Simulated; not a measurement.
# AlAs (F-43m): band gap by G0W0 on HSE06, part 2 of 3

How far does one-shot GW move the HSE06 gap of AlAs (F-43m)?

HSE06, then G0W0 on it, plane waves, PAW. Known limits of the many-body steps: finite bands, screening cutoff and k mesh; no spin-orbit coupling in G0W0.

So far. Step 2 (HSE06 levels on the mesh and at listed points): Over mesh and listed points the gap is 2.091 eV, from k = Γ to k = (-0.500, -0.500, 0.000). The least direct gap found is 2.990 eV, at k = Γ.

In doubt: masses and optical values from hybrid runs of this build are listed as unsure, which bears on the screening that GW takes from such a start.

## 3. One-shot GW

G0W0 replaces the xc potential by a self-energy built once from the orbitals of the start. Levels are corrected in the window of bands that the input names, at points of the mesh.

This step: G0W0 on HSE06, plane waves, PAW.

input.yaml reads:

```yaml
crystal:
  lattice:
    - [0.0, 2.8304, 2.8304]
    - [2.8304, 0.0, 2.8304]
    - [2.8304, 2.8304, 0.0]
  atoms:
    - { symbol: Al, position: [0.0, 0.0, 0.0] }
    - { symbol: As, position: [0.25, 0.25, 0.25] }
kpoints:
  mp_grid: { grid: [8, 8, 8] }
hamiltonian:
  xc: hse06
  pseudopotentials: { kind: paw, source: dft }
scf:
  occupations: { method: fixed }
gw:
  n_empty_bands: 407
  ecut_chi: 250
  qp_bands: [v2, c2]
  qp_kpoints: band_edges
  screening: { model: contour_deformation }
```

Started as:

```bash
$ dft run input.yaml --threads 3 --pin off --max-ram 92160MiB --backend cuda --events-out ev --progress --plain --runs-dir out --devices 1 --max-vram 13GiB
```

Numbers of over 12 decimals in the logs are rounded to 6 here.

The program printed:

```text
GPUs: using 1 of 1 available (devices: 1).
[...]
GPU FFT provider: cuFFT
GPU libraries: cuBLAS 13.8.2, cuFFT 12.4.0, cuSOLVER 12.3.4
Crystal: 2 atoms, lattice volume = 45.350 Å³
Basis set: ecut = 900 eV, 2733 PW (Γ)
Bands: 17, of which v1, the nominal top of the filled ones, is band 13 counted from 1 (12 counted from 0)
Symmetry: 24 space group operations
[...]
k-points: 29 of 512 (time reversal used)
[...]
GPU buffer pool allocated for 64000 grid points (all kernels)
[...]
SCF iter   1: F=—  HF=-7288.375528 eV  |F-HF|=—  |Δ(HF+E_count)|=         —  Δρ=4.52e-2  dr2=6.62e-1  ethr=1.00e-1  ⟨swp⟩=4.6  Hψ=1420  notcnv=0
[...]
SCF iter   5: F=-7288.229666 eV  HF=-7288.229657 eV  |F-HF|=9.21e-6  |Δ(HF+E_count)|=   7.91e-5  Δρ=2.68e-4  dr2=1.30e-5  ethr=9.82e-7  ⟨swp⟩=3.1  Hψ=1304  notcnv=0
SCF 1 stopped early in 5 iterations: F = -7288.229666 eV  dr2 = 1.30e-5
[...]
GPU FFT provider: cuFFT
GPU libraries: cuBLAS 13.8.2, cuFFT 12.4.0, cuSOLVER 12.3.4
[...]
GPU buffer pool allocated for 64000 grid points (all kernels)
[...]
Frozen-core exchange: fock
SCF iter   1: F=—  HF=-7289.971138 eV  |F-HF|=—  |Δ(HF+E_count)|=         —  Δρ=6.34e-3  dr2=8.37e-3  ethr=5.01e-7  ⟨swp⟩=7.2  Hψ=2659  notcnv=0
[...]
SCF iter   5: F=-7289.968421 eV  HF=-7289.968421 eV  |F-HF|=4.27e-7  |Δ(HF+E_count)|=   5.33e-5  Δρ=6.64e-5  dr2=1.51e-6  ethr=4.49e-8  ⟨swp⟩=3.5  Hψ=1351  notcnv=0
SCF 2 stopped early in 5 iterations: F = -7289.968421 eV  dr2 = 1.51e-6
[...]
hybrid outer 1: dexx = +6.007e-3 eV, tail = 1.91e-5 eV
GPU FFT provider: cuFFT
GPU libraries: cuBLAS 13.8.2, cuFFT 12.4.0, cuSOLVER 12.3.4
GPU buffer pool allocated for 64000 grid points (all kernels)
[...]
Frozen-core exchange: fock
SCF iter   1: F=—  HF=-7289.968572 eV  |F-HF|=—  |Δ(HF+E_count)|=         —  Δρ=6.98e-5  dr2=1.88e-6  ethr=3.68e-7  ⟨swp⟩=2.8  Hψ=1149  notcnv=0
[...]
SCF iter   2: F=-7289.968571 eV  HF=-7289.968571 eV  |F-HF|=4.31e-8  |Δ(HF+E_count)|=   7.19e-7  Δρ=1.91e-5  dr2=9.04e-8  ethr=2.26e-10  ⟨swp⟩=2.2  Hψ=2689  notcnv=0  defer=1
SCF 3 converged in 2 iterations: F = -7289.968571 eV  dr2 = 9.04e-8
[...]
NSCF: frozen V_eff on 29 k-points
Exchange-term sweep: 0 of 29 (spin, k) points
Exchange-term sweep: 2 of 29 (spin, k) points
Exchange-term sweep: 3 of 29 (spin, k) points
Exchange-term sweep: 5 of 29 (spin, k) points
Exchange-term sweep: 6 of 29 (spin, k) points
Exchange-term sweep: 8 of 29 (spin, k) points
Exchange-term sweep: 9 of 29 (spin, k) points
Exchange-term sweep: 11 of 29 (spin, k) points
Exchange-term sweep: 12 of 29 (spin, k) points
Exchange-term sweep: 14 of 29 (spin, k) points
Exchange-term sweep: 15 of 29 (spin, k) points
Exchange-term sweep: 16 of 29 (spin, k) points
Exchange-term sweep: 18 of 29 (spin, k) points
Exchange-term sweep: 19 of 29 (spin, k) points
Exchange-term sweep: 21 of 29 (spin, k) points
Exchange-term sweep: 22 of 29 (spin, k) points
Exchange-term sweep: 24 of 29 (spin, k) points
Exchange-term sweep: 25 of 29 (spin, k) points
Exchange-term sweep: 27 of 29 (spin, k) points
Exchange-term sweep: 28 of 29 (spin, k) points
Exchange-term sweep: 29 of 29 (spin, k) points
G₀W₀ screening: q 1/29
[... further progress lines ...]
[...]
Free energy (F): -7289.968572 eV
Frozen-core exchange: fock
[...]
Internal energy: -7289.968572 eV  (E = F + TS)
E sigma→0 (E₀):  -7289.968572 eV
Fermi energy:    6.635720 eV
[...]
--- Band table (eV; the first three rows and the last of 29) ---
  k-point 0: bands = [... 9 lower, -6.4266, 6.6357, 6.6357, 6.6357, 9.5799, 11.7934]
  k-point 1: bands = [... 9 lower, -6.2554, 5.1644, 6.4640, 6.4640, 10.3005, 12.0965]
  k-point 2: bands = [... 9 lower, -5.7792, 2.9899, 6.1188, 6.1188, 10.0782, 12.4547]
  k-point 28: bands = [... 9 lower, -4.1612, 1.0615, 3.1744, 3.5870, 11.7280, 13.2880]
  guard bands above this table: 2 of the run's 17 bands. The solve was not asked for them (output.publish_guard_bands: true or output.eigenvalues: true publishes all)
--- G₀W₀: contour deformation, 7 samples at zero and on the imaginary axis and 2 off it, 512 q-points, 407 empty bands' worth ---
  eigenvalues of the whole cell's RPA ε∞ on this k-mesh (on a slab, of 1 + 4πα/V) = 7.0253, 7.0253, 7.0253; static W/v taken at q = 0 is 0.142342
  bands read: the sum over 420 bands ends inside a degenerate multiplet in 4 slots, whose members it reads at an even weight; the widest, k=0: bands 420 to 422 (counted from 1) at 1/3 each
  gw.qp_kpoints: band_edges: 14 of 29 stored k-points solved, in 1 pass; an edge of the gap read off the rows below is read off those points alone
    valence top: of the k-points left out ik 10 came nearest to being solved in a further pass, in band 13 (counted from 1, as in the quasiparticle table): it holds the edge there only if its correction is more favourable than any solved in that band by at least 0.414 eV; those differ by 0.118 eV
    conduction bottom: of the k-points left out ik 19 came nearest to being solved in a further pass, in band 14 (counted from 1, as in the quasiparticle table): it holds the edge there only if its correction is more favourable than any solved in that band by at least 0.768 eV; those differ by 0.128 eV
    ik  band        ε_KS         Σx   Σc(E_QP)       V_xc       Z   E_QP_lin       E_QP  E_QP is
     0    12      6.6357   -15.7239     0.8584   -14.3248  0.7953     6.0925     6.0950  root
     0    13      6.6357   -15.7239     0.8584   -14.3248  0.7953     6.0925     6.0950  root
     0    14      9.5799    -9.3014    -3.9653   -13.1780  0.8074     9.4914     9.4913  root
     0    15     11.7934    -6.5453    -4.1834   -10.6552  0.7909    11.7199    11.7199  root
     1    12      6.4640   -15.6631     0.9059   -14.2226  0.7940     5.9270     5.9295  root
     1    13      6.4640   -15.6631     0.9059   -14.2226  0.7940     5.9270     5.9295  root
     1    14     10.3005    -8.7028    -4.0006   -12.6123  0.8029    10.2095    10.2094  root
     1    15     12.0965    -6.5512    -4.2752   -10.7387  0.7875    12.0090    12.0088  root
     2    12      6.1188   -15.6231     1.0195   -14.0793  0.7914     5.5918     5.5944  root
     2    13      6.1188   -15.6231     1.0195   -14.0793  0.7914     5.5918     5.5944  root
     2    14     10.0782    -7.7897    -3.9153   -11.6231  0.8044     9.9963     9.9963  root
     2    15     12.4547    -6.2368    -4.3725   -10.5024  0.7845    12.3480    12.3478  root
     3    12      5.8382   -15.6451     1.1187   -14.0098  0.7891     5.3189     5.3215  root
     3    13      5.8382   -15.6451     1.1187   -14.0098  0.7891     5.3189     5.3215  root
     3    14      9.7036    -7.7573    -3.8219   -11.4968  0.8066     9.6213     9.6212  root
     3    15     12.3117    -5.7853    -4.3023    -9.9799  0.7887    12.2043    12.2041  root
     4    12      5.7353   -15.6626     1.1557   -13.9931  0.7882     5.2189     5.2215  root
     4    13      5.7353   -15.6626     1.1557   -13.9931  0.7882     5.2189     5.2215  root
     4    14      9.5642    -7.7860    -3.7897   -11.4934  0.8073     9.4819     9.4818  root
     4    15     12.1804    -5.6565    -4.2587    -9.8100  0.7909    12.0754    12.0753  root
     5    12      6.1039   -15.4563     1.0047   -13.9292  0.7915     5.5790     5.5815  root
     5    13      6.1039   -15.4563     1.0047   -13.9292  0.7915     5.5790     5.5815  root
     5    14     10.9938    -9.2192    -4.1085   -13.2042  0.7985    10.8704    10.8702  root
     5    15     11.0942    -6.4587    -4.0339   -10.4087  0.7971    11.0104    11.0103  root
     8    12      4.8253   -15.2422     1.3602   -13.4040  0.7807     4.3447     4.3474  root
     8    13      5.4443   -15.5258     1.2417   -13.7798  0.7859     4.9373     4.9400  root
     8    14     10.3537    -7.4613    -3.9113   -11.2699  0.8028    10.2511    10.2510  root
     8    15     11.9488    -5.8790    -4.2187    -9.9611  0.7932    11.8124    11.8121  root
    11    12      5.5130   -15.1485     1.1600   -13.4873  0.7870     5.0092     5.0118  root
    11    13      6.4567   -15.7737     0.9192   -14.3193  0.7937     5.9190     5.9215  root
    11    14     10.9888    -8.3773    -4.1743   -12.4661  0.7969    10.9034    10.9033  root
    11    15     11.9175    -6.7829    -4.1546   -10.7945  0.7922    11.7747    11.7744  root
    13    12      4.5209   -15.1030     1.5056   -13.1280  0.7770     4.0487     4.0515  root
    13    13      4.8791   -15.3458     1.4303   -13.4297  0.7804     4.3904     4.3932  root
    13    14      9.8675    -5.9655    -3.7712    -9.6210  0.8065     9.7520     9.7518  root
    13    15     11.2077    -6.2536    -4.0650   -10.1917  0.7998    11.0810    11.0807  root
    17    12      4.4984   -15.3426     1.5645   -13.3057  0.7763     4.0231     4.0260  root
    17    13      4.4984   -15.3426     1.5645   -13.3057  0.7763     4.0231     4.0260  root
    17    14      9.0606    -5.6321    -3.6176    -9.1368  0.8109     8.9478     8.9476  root
    17    15     10.0516    -6.1093    -3.7738    -9.7794  0.8085     9.9480     9.9479  root
[...]
20    12      4.2568   -15.3609     1.6492   -13.2485  0.7736     3.7906     3.7935  root
    20    13      4.2568   -15.3609     1.6492   -13.2485  0.7736     3.7906     3.7935  root
    20    14      8.7107    -5.3796    -3.5639    -8.8249  0.8131     8.5922     8.5921  root
    20    15      9.6274    -6.3256    -3.6612    -9.8938  0.8101     9.5346     9.5345  root
    23    12      3.7349   -15.0912     1.7709   -12.8853  0.7665     3.2969     3.2999  root
    23    13      4.9698   -15.2207     1.3640   -13.3699  0.7820     4.4804     4.4831  root
    23    14     11.1207    -6.7596    -4.0913   -10.7155  0.7970    10.9855    10.9852  root
    23    15     11.7018    -5.9266    -4.1612    -9.9519  0.7960    11.5662    11.5660  root
    28    12      3.1744   -14.8538     2.0219   -12.4156  0.7569     2.7547     2.7581  root
    28    13      3.5870   -14.6260     1.8052   -12.3977  0.7658     3.1609     3.1638  root
    28    14     11.7280    -5.9173    -4.1397    -9.8469  0.7932    11.5186    11.5180  root
    28    15     13.2880    -7.5472    -4.7144   -12.1175  0.7695    13.1444    13.1440  root
```

Wall time 6.2 min (1 × NVIDIA H100 80GB HBM3 (shared by 6 runs) with 3 threads of AMD EPYC 7R13 (Zen 3), shared host); peak memory 7.9 GiB; 11 min of CPU time.

Numbers from this step:

```
bands summed                                    : 420
RPA ε∞ on this mesh (eigenvalues)               : 7.025, 7.025, 7.025
plane waves in the screening matrix             : 411
q-points in the mesh                            : 512
G0W0 gap over the corrected points              : 2.497 eV
k of the valence top                            : 0, 0, 0
k of the conduction bottom                      : 0, -0.5, -0.5
starting gap on the mesh                        : 2.075 eV
Z at the valence top                            : 0.7953
Z at the conduction bottom                      : 0.8131
least direct G0W0 gap over the corrected points : 3.396 eV
```

Over 14 of 29 irreducible mesh points the G0W0 gap is 2.497 eV, from k = Γ to k = (0.000, -0.500, -0.500). The HSE06 gap of this run on the mesh is 2.075 eV. The two states that bound the G0W0 gap lie that far apart at the start, so the correction of the gap is 2.497 − 2.075 = +0.422 eV. The start of this run differs from the step before in mesh (4×4×4 and 8×8×8), files (soft_1 PAW and hard PAW) and plane-wave cutoff (420 eV and 900 eV).

Labels follow the order of the start: v1 is the top filled band, c1 the lowest empty one; levels that stay degenerate share a row, the window can cut a multiplet, doubted levels are not marked in this list, bands outside the window were not corrected, and the list may be a part of the corrected levels. Levels before and after the correction, in eV, zero at the valence-band top of each column:

```
       conduction bottom  valence top
HSE06               2.08         0.00
 G0W0               2.50         0.00
```

```
                     level  occupation  energy (eV)
HSE06              Γ v2-v1           2        0.000
HSE06                 Γ c1           0        2.944
HSE06                 Γ c2           0        5.158
HSE06  (0 -0.5 -0.5) v2-v1           2       -2.379
HSE06     (0 -0.5 -0.5) c1           0        2.075
HSE06     (0 -0.5 -0.5) c2           0        2.992
 G0W0              Γ v2-v1           2        0.000
 G0W0                 Γ c1           0        3.396
 G0W0                 Γ c2           0        5.625
 G0W0  (0 -0.5 -0.5) v2-v1           2       -2.301
 G0W0     (0 -0.5 -0.5) c1           0        2.497
 G0W0     (0 -0.5 -0.5) c2           0        3.439
```

The parts of the quasiparticle energy for the two states that bound the G0W0 gap, in eV on the run's own scale (QP = start + Σx + Σc − Vxc, with Σc at the quasiparticle energy):

```
             edge                        k  band  start       Σx      Σc      Vxc      Z     QP
      valence top                        Γ    12  6.636  −15.724   0.858  −14.325  0.795  6.095
conduction bottom  (0.000, -0.500, -0.500)    14  8.711   −5.380  −3.564   −8.825  0.813  8.592
```

For a hybrid start, Vxc holds its share of exact exchange.

(Continued in part 3 of 3.)

[Paths, hosts, dates, memory and timing lines, banners, echoed tables and standing remarks are left out of the program output.]

[Logs are printed without paths, hosts, clocks, repeated set-up lines and the standing remarks that a program may print on its own settings, such as how far it seeks lower states.]

[Runs of the session that timed out or met a known fault of the program may be left out.]

[Cells called generated may have been cut or substituted from an entry of the Crystallography Open Database or the Materials Project.]

[Hosts, paths, dates, database ids (printed as entryN), source tags and the programs' standing remarks are cut or masked in the printed files.]

[Where an RPA ε∞ is given, it is that of the G0W0 mesh and is not shown converged in it. Names of k-points follow the symmetry that the program found, which can be lower than the space group named. Band edges on a path are those of the sampled points; other points can move an edge, and change direct to indirect where valleys lie close.]

[Hybrid gaps are those of their k-mesh and are not shown converged in it.]
